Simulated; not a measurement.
# FeO: which magnetic order is lowest

A self-consistent run ends on one state, which hangs on the start. Several orders of FeO are therefore started and their energies compared.

Calculated with an electronic-structure code; PBEsol with U = 4.5 eV on Fe d; plane-wave spin-polarised DFT, collinear, PAW, self-consistent single point; PAW set soft_1.

In doubt: warnings of the run leave room for a lower electronic state (step 2), so energies may not be the lowest and differences between runs may mislead.

**1. The starting structure**

The structure is tetragonal, space group I4/mmm (No. 139). Conventional cell: a = 3.204 Å, b = 3.204 Å, c = 4.167 Å, α = 90.00°, β = 90.00°, γ = 90.00°. Nearest to Fe lie 6 O at 2.08 to 2.27 Å. Nearest to O lie 6 Fe at 2.08 to 2.27 Å. Farther neighbours and most contacts between anions are not listed.

**2. Start 1: ferro ++**

A self-consistent run from these starting moments shows which magnetic state they lead to.

All moments start parallel, the simplest order.

input.yaml reads:

```yaml
crystal:
  lattice:
    - [2.6281662533, -1.6021035014, 0.0]
    - [2.6281662533, 1.6021035014, 0.0]
    - [-1.3498295265, 0.0, 5.080058609]
  atoms:
    - { symbol: Fe, position: [0.5, 0.5, 0.5], spin: 4.0 }
    - { symbol: Fe, position: [0.0, 0.0, 0.0], spin: 4.0 }
    - { symbol: O, position: [0.75, 0.75, 0.25] }
    - { symbol: O, position: [0.25, 0.25, 0.75] }
magnetization:
  spin_polarized: true
kpoints:
  mp_grid: { grid: [10, 10, 6] }
hamiltonian:
  xc: pbesol
  hubbard:
    sites: [{ species: Fe, l: d, u_eff: 4.5 }]
    projectors: ortho-atomic
  pseudopotentials: { kind: paw, paw: { folder: soft_1 }, xc_functional: pbe }
scf:
  occupations: { method: fermi_dirac, width: 0.05 }
checkpoint:
  write: ground.run
  compress: false
  write_wavefunctions: false
  write_every: 100000
```

Started as:

```console
> dft run input.yaml --threads 4 --pin off --max-ram 8192MiB --backend cpu --events-out ev --progress --plain --runs-dir out
```

Numbers of over 12 decimals in the logs are rounded to 6 here.

The program printed:

```text
Engine: dft, aarch64-unknown-linux-gnu
Pseudopotentials: kind: paw
Pseudopotential: Fe, paw, valence charge 16, recommended cutoff 420 eV (normal), soft_1/Fe.paw
Pseudopotential: O, paw, valence charge 6, recommended cutoff 420 eV (normal), soft_1/O.paw
Functional definition: PBEsol
  exchange = pbesol_x
  correlation = pbesol_c
Crystal: 4 atoms, lattice volume = 42.780 Å³
Basis set: ecut = 420 eV, 837 PW (Γ)
Bands: 32, of which v1, the nominal top of the filled ones, is band 22 counted from 1 (21 counted from 0)
Symmetry: 8 space group operations
Space group: I4/mmm (ITA 139), of the structure as read, at distance tolerance 3.5e-5 Å
Magnetic group: BNS 139.531 (UNI 1191), of the structure as read, at distance tolerance 3.5e-5 Å
k-points: 172 of 600
Non-local potential: Fe, projectors of the file, l = 0: 3, l = 1: 2, l = 2: 3, l = 3: 1
Non-local potential: O, projectors of the file, l = 0: 2, l = 1: 2, l = 2: 1
PAW form: soft (Blöchl's): semilocal exchange-correlation on the pseudo side does not see the compensation charge
PAW frozen core: Fe, regenerated for the run's functional, and the local potential with it (the file was generated under x = pbe(κ = 0.804, μ = 0.219515), c = pbe(β = 0.066725))
PAW frozen core: O, regenerated for the run's functional, and the local potential with it (the file was generated under x = pbe(κ = 0.804, μ = 0.219515), c = pbe(β = 0.066725))
PAW one-centre angular grid: Fe, 590 points (default); XC on 64 Gauss nodes
PAW one-centre angular grid: O, 110 points (default); XC on 64 Gauss nodes
Initial density: superposition of atomic densities (chi_scale 0.1, normalization cell, long waves kept (reshape's long-wave potential 0.00 eV rms))
Starting moments: Σ|m| = 8 μB on 2 of 4 sites
Initial wavefunctions: pseudopotential atomic-orbital guess
Functional: x = pbesol(κ = 0.804, μ = 0.123457), c = pbesol(β = 0.046)
SCF iter   1: F=—  HF=-10013.895422 eV  |F-HF|=—  |Δ(HF+E_count)|=         —  Δρ=1.13e-1 (↑5.57e-2 ↓1.13e-1)  dr2=9.44e0  dr2_m=5.18e-1  M=7.998 μB ∫|m|=7.998 μB  β_m=0.30  ethr=3.10e-3  ⟨swp⟩=5.2  Hψ=38610  notcnv=0  defer=17
preconditioner: auto → Kerker (q_TF=auto, 2.741 Å⁻¹)  [metal: Δε(μ)=0.002 eV  Ē_g=12.419 eV  σ=0.050 eV  W_gap=0.01  n_scr=16 (ndim 8)  ℏωp=30.0 eV  f_vac=0.000  D(μ)=4.73/eV (n_scr^D=60)]
spin=Collinear: Kerker preconditioning applied to the charge; magnetization (m = ρ↑ − ρ↓) channel mixes plain (no charge-response kernel on spin).
SCF iter   2: F=—  HF=-10012.588778 eV  |F-HF|=—  |Δ(HF+E_count)|=    1.31e0  Δρ=2.96e-2 (↑2.96e-2 ↓2.95e-2)  dr2=6.81e-1  dr2_m=1.34e-1  M=8.014 μB ∫|m|=8.015 μB  β_m=1.00  ethr=3.10e-3  ⟨swp⟩=3.5  Hψ=24838  notcnv=0  defer=709
SCF iter   3: F=—  HF=-10012.894443 eV  |F-HF|=—  |Δ(HF+E_count)|=   3.06e-1  Δρ=1.76e-2 (↑1.76e-2 ↓1.17e-2)  dr2=1.67e-1  dr2_m=1.50e-2  M=8.030 μB ∫|m|=8.047 μB  β_m=1.00  ethr=1.55e-3  ⟨swp⟩=2.1  Hψ=16133  notcnv=0  defer=671
SCF iter   4: F=—  HF=-10013.058391 eV  |F-HF|=—  |Δ(HF+E_count)|=   1.64e-1  Δρ=6.60e-3 (↑3.48e-3 ↓6.60e-3)  dr2=2.39e-2  dr2_m=2.87e-3  M=8.041 μB ∫|m|=8.067 μB  β_m=1.00  ethr=3.80e-4  ⟨swp⟩=2.5  Hψ=18910  notcnv=0  defer=671
SCF iter   5: F=—  HF=-10013.141757 eV  |F-HF|=—  |Δ(HF+E_count)|=   8.34e-2  Δρ=7.10e-3 (↑3.06e-3 ↓7.10e-3)  dr2=1.16e-2  dr2_m=3.58e-3  M=8.032 μB ∫|m|=8.058 μB  β_m=0.30  ethr=5.43e-5  ⟨swp⟩=1.4  Hψ=14188  notcnv=0  defer=778
Mixer restart at iter 5: flushing history
spin-set hold released at iteration 5 (site moments contracting): the magnetisation degrees of freedom join the quasi-Newton model from the next iteration; the mixer history was flushed
SCF iter   6: F=—  HF=-10013.223219 eV  |F-HF|=—  |Δ(HF+E_count)|=   8.15e-2  Δρ=1.35e-2 (↑2.58e-3 ↓1.35e-2)  dr2=2.33e-2  dr2_m=1.63e-2  M=8.028 μB ∫|m|=8.053 μB  β_m=0.65  ethr=2.64e-5  ⟨swp⟩=1.5  Hψ=11401  notcnv=0  defer=778
SCF iter   7: F=—  HF=-10013.417490 eV  |F-HF|=—  |Δ(HF+E_count)|=   1.94e-1  Δρ=2.73e-2 (↑2.04e-3 ↓2.73e-2)  dr2=8.54e-2  dr2_m=7.17e-2  M=8.011 μB ∫|m|=8.030 μB  β_m=0.82  ethr=2.64e-5  ⟨swp⟩=2.2  Hψ=16231  notcnv=0  defer=874  recentre
SCF iter   8: F=—  HF=-10013.245070 eV  |F-HF|=—  |Δ(HF+E_count)|=   1.72e-1  Δρ=1.65e-2 (↑3.03e-3 ↓1.65e-2)  dr2=6.50e-2  dr2_m=2.22e-2  M=8.010 μB ∫|m|=8.039 μB  β_m=0.91  ethr=2.64e-5  ⟨swp⟩=2.2  Hψ=20702  notcnv=0  defer=964
SCF iter   9: F=—  HF=-10013.189418 eV  |F-HF|=—  |Δ(HF+E_count)|=   5.57e-2  Δρ=7.48e-3 (↑1.31e-3 ↓7.48e-3)  dr2=1.02e-2  dr2_m=6.72e-3  M=8.021 μB ∫|m|=8.055 μB  β_m=0.96  ethr=2.64e-5  ⟨swp⟩=2.0  Hψ=22450  notcnv=0  defer=1040
[...]
SCF 1 converged in 27 iterations: F = -10013.183433 eV  dr2 = 2.51e-8
  greatest PAW one-centre occupation: 1.003 electrons in one spin orbital (limit 2), on the Fe atom at site 1 (counted from 0), in its partial waves of l = 1
Following the negative reading down, search 1: the free energy F (with its fill's electron-count term) along its direction. At the converged state itself: F - F(close) = +6.912e-11 eV
  point 1 (+, 4.0e-4 eV away): F - F(close) = -1.698e-3 eV
  point 2 (+, 1.6e-3 eV away): F - F(close) = -6.828e-3 eV
  point 3 (+, 6.4e-3 eV away): F - F(close) = -2.768e-2 eV
  point 4 (+, 2.6e-2 eV away): F - F(close) = -1.112e-1 eV
  point 5 (+, 1.0e-1 eV away): F - F(close) = -3.957e-1 eV
  point 6 (+, 4.1e-1 eV away): F - F(close) = -9.296e-1 eV
  point 7 (+, 1.6e0 eV away): F - F(close) = -1.423e0 eV
  point 8 (+, 6.6e0 eV away): F - F(close) = -1.377e0 eV
  point 9 (-, 1.0e-1 eV away): F - F(close) = -2.876e-1 eV
  point 10 (-, 4.1e-1 eV away): F - F(close) = -6.253e-1 eV
  point 11 (-, 1.6e0 eV away): F - F(close) = -1.137e0 eV
  point 12 (-, 6.6e0 eV away): F - F(close) = -1.439e0 eV
  point 13 (-, 2.6e1 eV away): F - F(close) = -8.619e-1 eV
Initial density: handed on by an earlier stage of this run
Starting moments: Σ|m| = 8 μB on 2 of 4 sites; this step starts from the density that it was given
Initial wavefunctions: those handed on with the density
[...]
preconditioner: auto → none  [insulator: Δε(μ)=0.673 eV  Ē_g=13.029 eV  σ=0.050 eV  W_gap=1.00  n_scr=16 (ndim 8)  ℏωp=30.0 eV  f_vac=0.000  D(μ)=0.00/eV (n_scr^D=0)  ε∞_Penn≈6.3]
[...]
SCF 2 converged in 21 iterations: F = -10014.902253 eV  dr2 = 5.12e-9
The result is that of the SCF that stage 1 started: 1.7 eV lower in free energy than the state whose close was followed first; 27 iterations were spent on what was left
Symmetry: 4 space group operations
Initial density: read from a saved state, or passed on in memory by an earlier SCF of this step, an earlier step, the calling program or the single point that the run made first
Initial wavefunctions: those read from a saved state, or passed on in memory by an earlier step or the calling program
[...]
preconditioner: auto → none  [insulator: Δε(μ)=0.656 eV  Ē_g=13.063 eV  σ=0.050 eV  W_gap=1.00  n_scr=16 (ndim 8)  ℏωp=30.0 eV  f_vac=0.000  D(μ)=0.00/eV (n_scr^D=0)  ε∞_Penn≈6.3]
[...]
SCF iter   5: F=—  HF=-10014.904135 eV  |F-HF|=—  |Δ(HF+E_count)|=   8.46e-7  Δρ=1.16e-5 (↑1.16e-5 ↓5.61e-6)  dr2=4.83e-8  dr2_m=5.80e-9  M=8.000 μB ∫|m|=8.000 μB  ethr=2.27e-10  ⟨swp⟩=2.5  Hψ=36989  notcnv=0
SCF iter   6: F=-10014.904135 eV  HF=-10014.904135 eV  |F-HF|=8.77e-10  |Δ(HF+E_count)|=   1.62e-7  Δρ=1.83e-6 (↑1.83e-6 ↓1.56e-6)  dr2=1.91e-9  dr2_m=2.29e-10  M=8.000 μB ∫|m|=8.000 μB  ethr=2.18e-10  ⟨swp⟩=2.0  Hψ=35756  notcnv=0
SCF iter   7: F=-10014.904135 eV  HF=-10014.904135 eV  |F-HF|=8.84e-10  |Δ(HF+E_count)|=  3.64e-12  Δρ=1.83e-6 (↑1.83e-6 ↓1.56e-6)  dr2=1.92e-9  dr2_m=2.29e-10  M=8.000 μB ∫|m|=8.000 μB  ethr=4.34e-12  ⟨swp⟩=1.7  Hψ=38821  notcnv=0
SCF 3 converged in 7 iterations: F = -10014.904135 eV  dr2 = 1.92e-9
  greatest PAW one-centre occupation: 1.003 electrons in one spin orbital (limit 2), on the Fe atom at site 0 (counted from 0), in its partial waves of l = 1
iter 1 solved again at ethr=4.36e-12 eV; its pass at ethr=3.10e-3 eV (dr2=1.92e-9 eV) is discarded
SCF iter   1: F=—  HF=-10014.904135 eV  |F-HF|=—  |Δ(HF+E_count)|=         —  Δρ=1.83e-6 (↑1.83e-6 ↓1.56e-6)  dr2=1.92e-9  dr2_m=2.29e-10  M=8.000 μB ∫|m|=8.000 μB  β_m=0.30  ethr=4.36e-12  ⟨swp⟩=1.0  Hψ=37804  notcnv=0
preconditioner: auto → none  [insulator: Δε(μ)=0.644 eV  Ē_g=13.061 eV  σ=0.050 eV  W_gap=1.00  n_scr=16 (ndim 8)  ℏωp=30.0 eV  f_vac=0.000  D(μ)=0.00/eV (n_scr^D=0)  ε∞_Penn≈6.3]
SCF iter   2: F=-10014.904135 eV  HF=-10014.904135 eV  |F-HF|=1.67e-10  |Δ(HF+E_count)|=  3.80e-10  Δρ=1.22e-6 (↑1.22e-6 ↓1.02e-6)  dr2=6.88e-10  dr2_m=1.41e-10  M=8.000 μB ∫|m|=8.000 μB  ethr=4.36e-12  ⟨swp⟩=2.0  Hψ=19952  notcnv=0
SCF 4 converged in 2 iterations: F = -10014.904135 eV  dr2 = 6.88e-10
Symmetry: 2 space group operations
k-points: 304 of 600
iter 1 solved again at ethr=1.56e-12 eV; its pass at ethr=2.27e-6 eV (dr2=6.88e-10 eV) is discarded
SCF iter   1: F=—  HF=-10014.904135 eV  |F-HF|=—  |Δ(HF+E_count)|=         —  Δρ=1.21e-6 (↑1.21e-6 ↓1.02e-6)  dr2=6.87e-10  dr2_m=1.41e-10  M=8.000 μB ∫|m|=8.000 μB  ethr=1.56e-12  ⟨swp⟩=1.0  Hψ=88662  notcnv=0
SCF iter   2: F=—  HF=-10014.904133 eV  |F-HF|=—  |Δ(HF+E_count)|=   1.52e-6  Δρ=5.16e-5 (↑4.26e-5 ↓5.16e-5)  dr2=1.80e-6  dr2_m=9.94e-8  M=8.000 μB ∫|m|=8.000 μB  ethr=2.27e-6  ⟨swp⟩=2.4  Hψ=77746  notcnv=0
SCF iter   3: F=-10014.904135 eV  HF=-10014.904135 eV  |F-HF|=6.37e-9  |Δ(HF+E_count)|=   1.44e-6  Δρ=4.16e-6 (↑4.16e-6 ↓3.15e-6)  dr2=8.04e-9  dr2_m=1.21e-9  M=8.000 μB ∫|m|=8.000 μB  ethr=2.27e-10  ⟨swp⟩=3.1  Hψ=58822  notcnv=0
an SCF along what the orbitals of the run's state read of its open shells (or to have them read: on a GPU, or by another smearing), with 6 of the crystal's symmetry operations given up (304 k-points in place of 172), reached no lower state that the run goes on to. This is no proof of a minimum
WARN: an SCF from antiferromagnetic starting moments (-4.00, 4.00, 0.00, 0.00 Bohr magnetons, atom by atom) was not made, by what the run has read of turns of its moments that order reads lower: the deck asks for what bars it, or types moments that do (magnetization.spin_polarized, in the input reference, names some of the keys), or the run goes by scf.lower_state_search: light, the default, which as a rule tries one only behind a close that has lost an order of both signs, or on which an open d or half-filled 4f shell of a PAW file has lost a moment that was set nearer to Hund's than to what is left; [rest of the remark cut]
SCF converged after 2 iterations
Stability not told: the SCF's own minimisation came to no verdict on its close; the lowest value that the minimisation read is 1.6e-2 (residual 6.2e-5): no lower mode is shown, and none is ruled out
Magnetization: 8.0000 μB (26.0000 up, 18.0000 down)
Absolute magnetization: 8.0000 μB (∫|ρ↑−ρ↓|, with the PAW one-centre terms)
Spin contamination: 0.0105 ħ² per cell (⟨S²⟩ above its minimum at these occupations)
Per-site moments (μB) at R_I (Å): [(3.424081, 0.859399), (3.424081, 0.859399), (0.181855, 0.859399), (0.181855, 0.859399)]
Free energy (F): -10014.904135 eV
Harris-Foulkes:  -10014.904135 eV  (|F-HF|=1.67e-10)
Internal energy: -10014.904130 eV  (E = F + TS)
E sigma→0 (E₀):  -10014.904132 eV
Entropy (-TS):   -0.000005 eV (-0.001 meV/atom)
Fermi energy:    12.617802 eV
--- Per-component energies (eV) ---
  E_band       = -610.369289
  E_kinetic    = 975.817844
  E_local      = -5477.590947  (includes V_loc(G=0)·N_el)
  E_nonlocal   = 707.324588
  E_hartree    = 2202.441543
  E_xc         = -353.057440
  E_vxc        = -454.141394  (∫ρ·V_xc dr)
  E_hubbard    = 1.330347  (on-site DFT+U / exact-exchange correction)
  E_vhub       = -25.537797  (the Hubbard potential's part of the band-sum identity)
  E_paw        = -3021.493869  (= ΣΔE_a)
  E_vpaw       = -741.124071  (= ΣTr[D̂ρ^β])
  E_aug_tail   = -0.000811  (compensation charges beyond the density's cutoff)
  E_ewald      = -5050.104365
  E_core_change = 0.428980  (= ΣΔE_core)
  E_smearing   = -0.000005  (= −TS)
  E_closure    = 0.000000  (closes the sum)
  Σ components = -10014.904135   (vs F -10014.904135, Δ=0.00e0)
--- Band table (eV; the first three rows and the last of 344) ---
  k-point 0 ↑: bands = [... 18 lower, 8.3210, 8.5973, 8.9550, 9.5771, 9.9725, 9.9757, 11.9217, 12.2475, ... 6 higher]
  k-point 1 ↑: bands = [... 18 lower, 8.3171, 8.5497, 8.8900, 9.3640, 10.0418, 10.1704, 11.8217, 12.1127, ... 6 higher]
  k-point 2 ↑: bands = [... 18 lower, 8.3381, 8.4395, 8.7511, 8.8213, 10.5688, 10.6173, 11.5370, 11.7362, ... 6 higher]
  k-point 171 ↓: bands = [... 18 lower, 15.6730, 15.6730, 15.8421, 15.8421, 15.9867, 15.9867, 16.8123, 16.8123, ... 6 higher]
Occupation matrices written to <dir>
```

Run time: 2.7 min. Hardware: 4 threads of Arm Neoverse V1, shared host; peak memory 2.4 GiB; 10 min of CPU time.

Site moment by atom:

```csv
atom,site moment (μB)
Fe1,3.42
Fe2,3.42
O3,0.18
O4,0.18
```

The run ends ferromagnetic, with moments up to 3.42 μB.

**3. Order 2, typed as antiferro q=(1/2,1/2,0) +−+−**

Wavevectors q are in fractions of the reciprocal vectors of the first cell as typed.

Now an order with opposed moments, at the same cutoff and smearing.

To compare like with like, the orbital state of the lowest run so far is carried over.

The cell is doubled to 8 atoms to hold this order.

input.yaml reads:

```yaml
crystal:
  lattice:
    - [5.2563325066, -3.2042070028, 0.0]
    - [5.2563325066, 0.0, 0.0]
    - [-1.3498295265, 0.0, 5.080058609]
  atoms:
    - { symbol: Fe, position: [0.0, 0.5, 0.5], spin: 4.0 }
    - { symbol: Fe, position: [0.5, 0.5, 0.5], spin: -4.0 }
    - { symbol: Fe, position: [0.0, 0.0, 0.0], spin: 4.0 }
    - { symbol: Fe, position: [0.5, 0.0, 0.0], spin: -4.0 }
    - { symbol: O, position: [0.0, 0.75, 0.25] }
    - { symbol: O, position: [0.5, 0.75, 0.25] }
    - { symbol: O, position: [0.0, 0.25, 0.75] }
    - { symbol: O, position: [0.5, 0.25, 0.75] }
magnetization:
  spin_polarized: true
kpoints:
  mp_grid: { grid: [5, 10, 6] }
hamiltonian:
  xc: pbesol
  hubbard:
    occupation_matrices:
      a0_more:
        matrix:
          - [0.998, -0.0001, 0.0, -0.0001, 0.0]
          - [-0.0001, 0.9949, 0.0, -0.002, -0.0001]
          - [0.0, 0.0, 0.9974, 0.0, 0.0005]
          - [-0.0001, -0.002, 0.0, 0.9965, -0.0001]
          - [0.0, -0.0001, 0.0005, -0.0001, 0.9976]
      a0_less:
        matrix:
          - [0.0781, -0.0909, -0.0299, 0.1507, -0.0361]
          - [-0.0909, 0.3632, 0.0758, -0.3507, 0.0934]
          - [-0.0299, 0.0758, 0.0922, -0.1141, 0.0096]
          - [0.1507, -0.3507, -0.1141, 0.6573, -0.146]
          - [-0.0361, 0.0934, 0.0096, -0.146, 0.0886]
      a1_more:
        matrix:
          - [0.998, -0.0001, 0.0, -0.0001, 0.0]
          - [-0.0001, 0.9949, 0.0, -0.002, 0.0001]
          - [0.0, 0.0, 0.9974, 0.0, 0.0005]
          - [-0.0001, -0.002, 0.0, 0.9965, 0.0001]
          - [0.0, 0.0001, 0.0005, 0.0001, 0.9976]
      a1_less:
        matrix:
          - [0.0781, -0.0909, 0.0299, 0.1507, 0.0361]
          - [-0.0909, 0.3632, -0.0758, -0.3507, -0.0934]
          - [0.0299, -0.0758, 0.0922, 0.1141, 0.0096]
          - [0.1507, -0.3507, 0.1141, 0.6573, 0.146]
          - [0.0361, -0.0934, 0.0096, 0.146, 0.0886]
    sites:
      - { site: 0, l: d, u_eff: 4.5, starting_ns: [{ spin: up, occupation_matrix: a0_more }, { spin: down, occupation_matrix: a0_less }] }
      - { site: 1, l: d, u_eff: 4.5, starting_ns: [{ spin: up, occupation_matrix: a0_less }, { spin: down, occupation_matrix: a0_more }] }
      - { site: 2, l: d, u_eff: 4.5, starting_ns: [{ spin: up, occupation_matrix: a1_more }, { spin: down, occupation_matrix: a1_less }] }
      - { site: 3, l: d, u_eff: 4.5, starting_ns: [{ spin: up, occupation_matrix: a1_less }, { spin: down, occupation_matrix: a1_more }] }
    projectors: ortho-atomic
  pseudopotentials: { kind: paw, paw: { folder: soft_1 }, xc_functional: pbe }
scf:
  occupations: { method: fermi_dirac, width: 0.05 }
  lower_state_search: "off"
checkpoint:
  write: ground.run
  compress: false
  write_wavefunctions: false
  write_every: 100000
```

The program printed:

```text
Warning: crystal.symmetry: narrowed to the stabiliser of the k-point mesh — unitary ops 16 → 8, anti-unitary 16 → 8; excluded 16 operations that carry a point of the 5×10×6 mesh (shift [0, 0, 0]) off the mesh (the run samples exactly the mesh kpoints.mp_grid names, as under crystal.symmetry.detect: false, and its converged state has the mesh's symmetry, not the crystal's; ε∞, the Born charges and the force constants  [...]
[...]
Crystal: 8 atoms, lattice volume = 85.560 Å³
Basis set: ecut = 420 eV, 1689 PW (Γ)
Bands: 63, of which v1, the nominal top of the filled ones, is band 44 counted from 1 (43 counted from 0)
Symmetry: 4 space group operations
k-points: 96 of 300
[...]
Starting moments: Σ|m| = 16 μB on 4 of 8 sites
[...]
the translation (0.5, 0, 0) carries every atom to within crystal.symmetry.tolerance of an atom of its element with the starting moment reversed, but both spin channels are solved: the dense FFT box has an odd point count along it
SCF iter   1: F=—  HF=-20032.027241 eV  |F-HF|=—  |Δ(HF+E_count)|=         —  Δρ=1.00e-1 (↑1.00e-1 ↓1.00e-1)  dr2=1.94e1  dr2_m=1.67e0  M=-0.000 μB ∫|m|=14.372 μB  β_m=0.30  ethr=3.10e-3  ⟨swp⟩=5.2  Hψ=40574  notcnv=0  defer=186
[...]
spin=Collinear: Resta preconditioning applied to the charge; magnetization (m = ρ↑ − ρ↓) channel mixes plain (no charge-response kernel on spin).
SCF iter   2: F=—  HF=-20029.041399 eV  |F-HF|=—  |Δ(HF+E_count)|=    2.99e0  Δρ=4.90e-2 (↑4.90e-2 ↓4.90e-2)  dr2=1.93e0  dr2_m=8.24e-1  M=-0.000 μB ∫|m|=15.088 μB  β_m=1.00  ethr=3.10e-3  ⟨swp⟩=3.0  Hψ=25660  notcnv=0  defer=1460
[...]
SCF iter  58: F=-20029.895579 eV  HF=-20029.895579 eV  |F-HF|=5.53e-10  |Δ(HF+E_count)|=   1.31e-7  Δρ=2.55e-6 (↑2.55e-6 ↓2.50e-6)  dr2=7.33e-9  dr2_m=1.69e-9  M=-0.000 μB ∫|m|=15.227 μB  ethr=7.43e-11  ⟨swp⟩=3.0  Hψ=28700  notcnv=0
SCF 1 converged in 58 iterations: F = -20029.895579 eV  dr2 = 7.33e-9
[...]
SCF converged after 58 iterations
Magnetization: -0.0000 μB (44.0000 up, 44.0000 down)
Absolute magnetization: 15.2270 μB (∫|ρ↑−ρ↓|, with the PAW one-centre terms)
[...]
Per-site moments (μB) at R_I (Å): [(3.409689, 0.859399), (-3.409690, 0.859399), (3.409689, 0.859399), (-3.409690, 0.859399), (-0.018176, 0.859399), (0.018175, 0.859399), (-0.018176, 0.859399), (0.018175, 0.859399)]
Free energy (F): -20029.895579 eV
[...]
Internal energy: -20029.895577 eV  (E = F + TS)
E sigma→0 (E₀):  -20029.895578 eV
Entropy (-TS):   -0.000002 eV (-0.000 meV/atom)
Fermi energy:    12.770747 eV
[...]
--- Specified on-site occupations, and those of the state reported ---
  electrons in the specified blocks: 25.0552 specified, 25.0618 found
  site 1 (l=d) ↑: largest change of an orbital's occupation 0.4114; electrons 1.2794 specified, 1.2838 found; spectral distance 0.0077
[...]
site 0 (l=d) ↓: largest change of an orbital's occupation 0.4114; electrons 1.2794 specified, 1.2838 found; spectral distance 0.0077
[...]
Occupation matrices written to <dir>
```

Elapsed: 91 s, on 4 threads; peak memory 1.1 GiB; 6 min of CPU time.

Site moment by atom:

| atom | site moment (μB) |
| --- | --- |
| Fe1 | 3.41 |
| Fe2 | -3.41 |
| Fe3 | 3.41 |
| Fe4 | -3.41 |
| O5 | -0.02 |
| O6 | 0.02 |
| O7 | -0.02 |
| O8 | 0.02 |

The run ends antiferromagnetic, with moments up to 3.41 μB, 10.9 meV an atom below the first run in free energy.

[end of part 1 of 2]

[Logs and program files are shortened in this print: banners, set-up blocks, solver, clock and traceback lines can be left out without a mark of their own.]

[Logs are printed without paths, hosts, clocks, repeated set-up lines and the standing remarks that a program may print on its own settings, such as how far it seeks lower states.]

[Hosts, paths, dates, database ids (printed as entryN), source tags and the programs' standing remarks are cut or masked in the printed files.]

[Where a cell is said to come from a database of computed structures, the database is the Materials Project.]
